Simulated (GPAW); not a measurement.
An input for GPAW 26.7.0 (CdS (Hawleyite)):

```python
import json
import numpy as np
from gpaw.mpi import world
from gpaw.response.g0w0 import G0W0

gw = G0W0('full.gpw',
    filename='gw',
    kpts=[0],
    bands=(7, 11),
    ecut=105,
    nbands=121,
    integrate_gamma='WS',
    ppa=True,
    xc='rALDA',
    fxc_mode='GWG')
gw.calculate()
res = {mode: {k: v for k, v in r.items() if k != 'sigma_eskwn'}
       for mode, r in gw.all_results.items()}

if world.rank == 0:
    with open('result.json', 'w') as f:
        json.dump(res, f, default=lambda x: x.tolist())
```

```sh
mpirun -n 12 gpaw python run.py
```

The stored states that it reads are on a 6×6×6 mesh. Symmetry: F-43m, No. 216, cubic system. The conventional cell has a = 5.833 Å, b = 5.833 Å, c = 5.833 Å, α = 90.00°, β = 90.00°, γ = 90.00°. Nearest to Cd lie 4 S at 2.53 Å. Nearest to S lie 4 Cd at 2.53 Å. Farther neighbours and most contacts between anions are not listed.

Question: How long will it take on 12 MPI ranks of Arm Neoverse V1, shared host, and how much memory?

It took 94 s; on shared hardware allow 47 s to 3.1 min. Peak host memory was 6.0 GiB.

The screening grows as filled bands × empty bands × pairs of k points, times the square of the screening basis for the matrix.

[Paths, hosts, dates, memory and timing lines, banners, echoed tables and standing remarks are left out of the program output.]

[Logs are printed without paths, hosts, clocks, repeated set-up lines and the standing remarks that a program may print on its own settings, such as how far it seeks lower states.]

[Runs of the session that timed out or met a known fault of the program may be left out.]

[Hosts, paths, dates, database ids (printed as entryN), source tags and the programs' standing remarks are cut or masked in the printed files.]
